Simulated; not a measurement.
Computed results, one entry a study.

## RbCl (Pm-3m): relaxing the cell for a phonon run

It takes space group Pm-3m (No. 221, cubic). The conventional cell has a = 3.785 Å, b = 3.785 Å, c = 3.785 Å, α = 90.00°, β = 90.00°, γ = 90.00°. Rb has 8 Cl at 3.28 Å nearest. Nearest to Cl lie 8 Rb at 3.28 Å. Farther neighbours and most contacts between anions are not listed.

```xyz
2
Lattice="3.7849 0.0000 0.0000 0.0000 3.7849 0.0000 0.0000 0.0000 3.7849" Properties=species:S:1:pos:R:3 pbc="T T T"
Rb    0.0000    0.0000    0.0000
Cl    1.8924    1.8924    1.8924
```

```
method                                       : DFT LDA, scalar-relativistic, plane waves, PAW; PAW set soft_1
program                                      : unnamed code
settings of one run                          : cutoff 420 eV, 8×8×8 k-mesh, fixed occupations, PAW set soft 1
cost                                         : 4 runs, 5.4 s in all on 4 threads of Arm Neoverse V1, shared host (the runs of this entry)
notes                                        : The PAW files were made for PBE and serve the other functionals too.
space group after relaxation (within 0.01 Å) : Pm-3m
lattice constant a                           : 3.785 Å
lattice constant b                           : 3.785 Å
lattice constant c                           : 3.785 Å
volume per atom                              : 27.1 Å³
gap on the k-mesh                            : 5.10 eV
```

The forces vanish by symmetry and the pressure is 0.006 GPa, within the tolerances set. The cell now holds 27.11 Å³/atom. The relaxation keeps the symmetry of its start, so it says nothing on stability against lower symmetry.

[Logs are printed without paths, hosts, clocks, repeated set-up lines and the standing remarks that a program may print on its own settings, such as how far it seeks lower states.]

[Hosts, paths, dates, database ids (printed as entryN), source tags and the programs' standing remarks are cut or masked in the printed files.]
